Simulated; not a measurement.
**F_i (void) in SiC (F-43m): charge-transition levels and formation energies**

Charge states of F_i (void) in SiC (F-43m), set against the band edges. Model: a cell of 54 host atoms with 1 F put in.

Program: an electronic-structure code. Level of theory: place-levels on r2SCAN runs: charge-transition levels and formation energies with image-charge correction and potential alignment at the atomic sites; PAW set soft_1. Results are calculated unless marked as measured.

The experiments to compare with:

For SiC, cubic 3C zincblende (literature value), “Insight into the structural, elastic and electronic properties of a new orthorhombic 6O-SiC polytype” (2020, pmc:7200658) quotes earlier work: band gap (indirect gap) 2.4 eV [literature value; measurement temperature and method not stated].

In doubt: warnings of the run leave room for a lower electronic state (in some of the runs), so energies may not be the lowest and differences between runs may mislead.

### 1. The structure

The cell holds 55 atoms: 27 Si, 27 C and 1 F. Cell: a = 9.242 Å, b = 9.242 Å, c = 9.242 Å, α = 60.0°, β = 60.0°, γ = 60.0°. It derives from SiC (space group F-43m). Nearest the centre at fractional (0.250, 0.250, 0.917): F55 at 0.00 Å, Si25 at 1.89 Å, Si7 at 1.89 Å, Si19 at 1.89 Å, Si29 at 1.89 Å, C20 at 2.18 Å, C8 at 2.18 Å, C2 at 2.18 Å.

As a file:

```xyz
55
Lattice="0.0000 6.5349 6.5349 6.5349 0.0000 6.5349 6.5349 6.5349 0.0000" Properties=species:S:1:pos:R:3 pbc="T T T"
Si    0.0000    0.0000    0.0000
C     1.0891    1.0891    1.0891
Si    2.1783    2.1783    0.0000
C     3.2674    3.2674    1.0891
Si    4.3566    4.3566    0.0000
C     5.4457    5.4457    1.0891
Si    2.1783    0.0000    2.1783
C     3.2674    1.0891    3.2674
Si    4.3566    2.1783    2.1783
C     5.4457    3.2674    3.2674
Si    6.5349    4.3566    2.1783
C     7.6240    5.4457    3.2674
Si    4.3566    0.0000    4.3566
C     5.4457    1.0891    5.4457
Si    6.5349    2.1783    4.3566
C     7.6240    3.2674    5.4457
Si    8.7132    4.3566    4.3566
C     9.8023    5.4457    5.4457
Si    0.0000    2.1783    2.1783
C     1.0891    3.2674    3.2674
Si    2.1783    4.3566    2.1783
C     3.2674    5.4457    3.2674
Si    4.3566    6.5349    2.1783
C     5.4457    7.6240    3.2674
Si    2.1783    2.1783    4.3566
C     3.2674    3.2674    5.4457
Si    4.3566    4.3566    4.3566
C     5.4457    5.4457    5.4457
Si    6.5349    6.5349    4.3566
C     7.6240    7.6240    5.4457
Si    4.3566    2.1783    6.5349
C     5.4457    3.2674    7.6240
Si    6.5349    4.3566    6.5349
C     7.6240    5.4457    7.6240
Si    8.7132    6.5349    6.5349
C     9.8023    7.6240    7.6240
Si    0.0000    4.3566    4.3566
C     1.0891    5.4457    5.4457
Si    2.1783    6.5349    4.3566
C     3.2674    7.6240    5.4457
Si    4.3566    8.7132    4.3566
C     5.4457    9.8023    5.4457
Si    2.1783    4.3566    6.5349
C     3.2674    5.4457    7.6240
Si    4.3566    6.5349    6.5349
C     5.4457    7.6240    7.6240
Si    6.5349    8.7132    6.5349
C     7.6240    9.8023    7.6240
Si    4.3566    4.3566    8.7132
C     5.4457    5.4457    9.8023
Si    6.5349    6.5349    8.7132
C     7.6240    7.6240    9.8023
Si    8.7132    8.7132    8.7132
C     9.8023    9.8023    9.8023
F     7.6240    7.6240    3.2674
```

Screening for the image-charge correction: ε∞ = 7.06, ε0 = 10.43, computed on the host (DFPT, PBEsol, on the r2SCAN cell), and a cell off the functional's own equilibrium shifts the ionic part.

The cell's shortest repeat is 9.2 Å.

### 2. Charge states

A transition level is the Fermi level at which two charge states cost the same, so each charge needs its own total energy, at its own relaxed structure.

Each atom starts 0.05 Å or so off its site in a random direction: a symmetric start keeps its symmetry, and would miss off-centre moves and Jahn–Teller distortions. Forces are taken on a 2×2×2 shifted mesh. The cell holds 1 electron more than the neutral one, with a uniform background that keeps it neutral on the whole.

The sampling was tested on the host first: at the k-points planned (1x1x1 shifted 0.25 0.25 0.25) its energy lies 0.119 eV an atom from the dense-mesh value, so the final energies take a denser sampling.

One of the inputs; charge, spin and start change from state to state.

Contents of qm1.relax/input.yaml:

```yaml
crystal:
  lattice:
    - [0.0, 2.17829624, 2.17829624]
    - [2.17829624, 0.0, 2.17829624]
    - [2.17829624, 2.17829624, 0.0]
  atoms:
    - { symbol: Si, position: [0.0, 0.0, 0.0] }
    - { symbol: C, position: [0.25, 0.25, 0.25] }
  supercell: [3, 3, 3]
  defects: [{ interstitial: { symbol: F, position: [0.25, 0.25, 0.916667] } }]
total_charge: -1
basis:
  ecutwfc: 500
  xc_grid: 2
hamiltonian:
  xc: r2scan
  pseudopotentials: { kind: paw, paw: { folder: soft_1 } }
kpoints:
  mp_grid: { grid: [2, 2, 2], shift: [0.5, 0.5, 0.5] }
scf:
  occupations: { method: fixed }
  max_iter: 60
output:
  forces: true
  charged_corrections: { epsilon: 7.06, static_epsilon: 10.43 }
relax:
  f_tol: 0.02
  max_steps: 80
  random_displacement: { amplitude: 0.05, seed: 76 }
checkpoint:
  write: "../qm1.relax.run"
  compress: false
  write_wavefunctions: true
  write_every: 100000
```

Launch:

```
$ dft run input.yaml --threads 4 --pin off --max-ram 7536MiB --backend cpu --events-out ev --progress --plain --runs-dir out
```

The run of this state that the levels use, under r2SCAN:

Contents of qm1.point/input.yaml:

```yaml
crystal:
  checkpoint: "../qm1.relax.run"
  host: checkpoint
total_charge: -1
basis:
  ecutwfc: 500
  xc_grid: 2
hamiltonian:
  xc: r2scan
  pseudopotentials: { kind: paw, paw: { folder: soft_1 } }
kpoints:
  mp_grid: { grid: [2, 2, 2], shift: [0.5, 0.5, 0.5] }
scf:
  occupations: { method: fixed }
  max_iter: 60
output:
  forces: true
  eigenvalues: true
  charged_corrections:
    epsilon: 7.06
    static_epsilon: 10.43
    defect_position: [0.25, 0.25, 0.916667]
  eigenstates: { localisation: true }
  populations: true
  band_densities: [{ bands: [v1, v1] }, { bands: [c1, c1] }]
  write_density: true
  write_potential: true
  volumetric_format: npy
  elf: true
checkpoint:
  read: "../qm1.relax.run"
  write: "../qm1.point.run"
  compress: false
  write_wavefunctions: false
  write_every: 100000
```

Relaxations under r2SCAN at a 2×2×2 shifted mesh; times on 4 threads of Arm Neoverse V1, shared host:

| charge | moment (μB) | occupations | outcome | steps | largest displacement against the far atoms (Å) | time |
| --- | --- | --- | --- | --- | --- | --- |
| −1 | 0 | fixed | converged | 5 | 0.09 | 2.3 min |
| 0 | 1 | fixed | converged | 5 | 0.10 | 5.5 min |

Single points under r2SCAN at a 2×2×2 shifted mesh; times on 4 threads of Arm Neoverse V1, shared host:

| charge | moment (μB) | occupations | outcome | time |
| --- | --- | --- | --- | --- |
| −1 | 0 | fixed | converged | 24 s |
| 0 | 1 | fixed | converged | 56 s |

Distances (Å) from F55 to the nearest atoms after relaxation with r2SCAN:

| charge | moment (μB) | 1. | 2. | 3. | 4. | 5. | 6. |
| --- | --- | --- | --- | --- | --- | --- | --- |
| −1 | 0 | Si 1.89 | Si 1.89 | Si 1.89 | Si 1.89 | C 2.27 | C 2.27 |
| 0 | 1 | Si 1.89 | Si 1.89 | Si 1.89 | Si 1.90 | C 2.27 | C 2.27 |

### 3. Levels against the band edges, r2SCAN

A charged cell interacts with its images and the background, and its potential has another zero than the host's. place-levels removes the first by a point-charge model, screened by the static dielectric constant since the ions have relaxed around the charge, and the second by comparing potentials at atoms far from the defect.

The host is a run of the defect-free crystal in the same cutoffs, grids and k-points, so that basis and sampling errors cancel in part in the differences. The host is run in a cell of 2 atoms on a matching mesh. Its band edges are searched through the zone by a band path, so the gap is smaller than, or equal to, that on the mesh. Chemical potentials are energies per atom of F (F2 molecule), run with the same functional and cutoff.

Contents of levels.point.yaml:

```yaml
host:
  run: host.point.run
states: [qm1.point.run, q0_M1.point.run]
geometry_from:
  qm1.point.run: qm1.relax.run
  q0_M1.point.run: q0_M1.relax.run
  host.point.run: host.relax.run
chemical_potentials:
  F:
    energy: -806.862156
    dataset: "<sha256 of the dataset>"
epsilon: 7.06
static_epsilon: 10.43
vertical:
  - { from: qm1.point.run, to: qm1.point_neutral.run }
```

Launch:

```
$ dft place-levels levels.point.yaml -- --threads 4 --pin off --max-ram 7536MiB
```

Numbers of over 12 decimals in the logs are rounded to 6 here.

Log:

```text
[... repeated set-up lines and file paths are left out, and long positions are rounded to six places ...]
(0/-1) 0.066 eV above the valence edge, 1.644 eV under the conduction edge
formation energy of charge 0: +2.695 eV with the Fermi level at the valence edge
formation energy of charge -1: +2.762 eV with the Fermi level at the valence edge
vertical -1 to 0: no energy, since no alignment is typed
  the change from vertical[0].from (qm1.point.run) to vertical[0].to (qm1.point_neutral.run): by its potential at epsilon 7.06 it stands at 0.236 0.231 0.891, with an rms radius of about 5.0 Å (2.8 2.9 3.0 Å across the planes of the cell's vectors); [...]
  edges by r2scan, gap 1.710 eV; the host is sampled to repeats of 18.48 Å
  the defect's cells are sampled to repeats of 18.48 Å, like sampling
  charge 0: +0.000 eV for its dipole among its images, +0.000 omitted
  charge -1: -24860.6402 eV with its correction of +0.056 eV, at epsilon 10.43, aligned at sites: +0.1865 eV, mean over 24 atomic sites at or beyond 4.62 Å from the defect at [0.2500, 0.2500, 0.9167], with +0.000000 for the charge's moments and without [...]
  of states[1] (q0_M1.point.run): its alignment with the host at atomic sites is doubtful: the mean over the far sites moves by +0.0528 eV from their farther parts to their nearer, more than 0.05 eV. [...]
  of states[0] (qm1.point.run): it parts from the run at its places by a charge that spreads by about 3 Å along one vector (1.3 Å or more is wide), by its potential at epsilon 7.06, taken for that of held ions (one typed too small widens it), where the cell [...]
  of vertical[0].from (qm1.point.run): it parts from the run at its places by a charge that spreads by about 3 Å along one vector (1.3 Å or more is wide), by its potential at epsilon 7.06, taken for that of held ions (one typed too small widens it), where the [...]
  of vertical[0].to (qm1.point_neutral.run): band_overlap_at_count; minimisation_begun; stability_check_not_made
```

The job ended after 0.21 s (4 threads of Arm Neoverse V1, shared host).

Levels between the charges placed, in eV above the valence top:

|  | gap (eV) | (0/−1) |
| --- | --- | --- |
| r2SCAN | 1.71 | 0.07 |

Corrections by state:

| charge | moment (μB) | image terms and alignment (eV) | band filling (eV) | ε used | over the lowest of its charge, as the program ranks them, band filling apart (eV) |
| --- | --- | --- | --- | --- | --- |
| 0 | 1.0 | 0.000 | - | - | 0.000 |
| −1 | 0.0 | 0.056 | - | 10.43 | 0.000 |

The charged structures listed were also run neutral, and place-levels reads from each pair, by the potential or the spins, how wide the charge is by which they differ; that can be the carrier of either run.

| charge | rms radius (Å) | spread where it is widest against the cell (Å) | wide from (Å) | reading |
| --- | --- | --- | --- | --- |
| −1 | 5.0 | 2.97 | 1.31 | wide |

The neutral runs of these pairs need not share the spin of the lowest neutral state, and very wide values only mean spread over the cell.

From the program's caveats on the states, each cut to its opening words:

- charge 0 (1 μB): its alignment with the host at atomic sites is doubtful: the mean over the far sites moves by +0.0528 eV from their farther parts to their nearer, more than [...]
- charge 0 (1 μB): filled levels lie above empty ones at the fixed electron count
- charge 0 (1 μB): flagged: stability check not made
- charge −1: it parts from the run at its places by a charge that spreads by about 3 Å along one vector (1.3 Å or more is wide), by its potential at epsilon 7.06, taken for [...]

The host's formation energy from the elements is -0.356 eV per atom; it sets how far the chemical potentials can move.

Limit set by the element alone; other compounds of these elements are not counted. Chemical potentials from the elements' reference states: C 0.00 eV, Si -0.71 eV, F 0.00 eV. Formation energies (C-rich), with the Fermi level at the valence top and at the conduction bottom (gap 1.71 eV):

| charge | at valence top (eV) | at conduction bottom (eV) | correction included (eV) |
| --- | --- | --- | --- |
| 0 | 2.70 | 2.70 | 0.00 |
| −1 | 2.76 | 1.05 | 0.06 |

```csv
Fermi level (eV),lowest formation energy (eV)
0.00,2.70
0.16,2.61
0.31,2.45
0.47,2.30
0.62,2.14
0.78,1.99
0.93,1.83
1.09,1.67
1.24,1.52
1.40,1.36
1.55,1.21
1.71,1.05
```

Limit set by the element alone; other compounds of these elements are not counted. Chemical potentials from the elements' reference states: Si 0.00 eV, C -0.71 eV, F 0.00 eV. Formation energy by charge state (Si-rich; gap 1.71 eV):

| charge | at valence top (eV) | at conduction bottom (eV) | correction included (eV) |
| --- | --- | --- | --- |
| 0 | 2.70 | 2.70 | 0.00 |
| −1 | 2.76 | 1.05 | 0.06 |

| Fermi level (eV) | lowest formation energy (eV) |
| --- | --- |
| 0.00 | 2.70 |
| 0.16 | 2.61 |
| 0.31 | 2.45 |
| 0.47 | 2.30 |
| 0.62 | 2.14 |
| 0.78 | 1.99 |
| 0.93 | 1.83 |
| 1.09 | 1.67 |
| 1.24 | 1.52 |
| 1.40 | 1.36 |
| 1.55 | 1.21 |
| 1.71 | 1.05 |

### 4. Summary of results

```json
{
 "gap of the host": "1.71 eV (r2SCAN)",
 "level (0/minus 1)": "0.07 eV above the valence top",
 "lowest of the charges placed, just above the valence top (0.02 eV)": "0",
 "lowest of the charges placed, just below the conduction bottom (0.02 eV)": "−1",
 "lowest formation energy at mid-gap of the charges run, C-rich": "1.91 eV",
 "lowest formation energy at mid-gap of the charges run, Si-rich": "1.91 eV"
}
```

**Reading.** Of the charges placed (−1 and 0), the lowest changes at 0.07 eV (0/−1) above the valence top, in a gap of 1.71 eV. (0/−1) lies 0.07 eV from a band edge, less than the doubt on such levels. Charges above 0 and below −1 were not placed, so these runs say nothing of levels that involve them. States placed: 0 at 1 μB; −1 at 0 μB. Other spin states or structures, where not listed, weren't placed. F is taken at its element; compounds, which aren't counted here, bound the chemical potentials and would shift these formation energies. The program doubts the alignment of potentials for at least one state, a sign that the cell is small. What this leaves open: r2SCAN makes the gap too small and tends to spread out bound carriers; where a gas molecule sets a chemical potential or the host's formation energy, its binding is uncorrected.

Comparison with the measured values:

| quantity | measured | r2SCAN |
| --- | --- | --- |
| band gap (least gap of the host) (eV) | 2.4 | 1.71 (-0.69 eV) |

Measured values from pmc:7200658 (2020).

**Verdict.** The band gap is off by -0.69 eV. Local and semilocal functionals usually give gaps below the measured ones. Zero-point and thermal motion shift the measured gap.

[Logs are printed without paths, hosts, clocks, repeated set-up lines and the standing remarks that a program may print on its own settings, such as how far it seeks lower states.]

[Hosts, paths, dates, database ids (printed as entryN), source tags and the programs' standing remarks are cut or masked in the printed files.]

[Where a table of states has a column of steps, it counts the stored structures, which are thinned; the runs took as many ionic steps or more.]

[A defect's name tells the site on which it was built; relaxed atoms can leave that site.]

[For some hosts the program warned that the k-mesh of the response run may be too coarse for force constants and the static dielectric constant; such warnings are not shown here.]
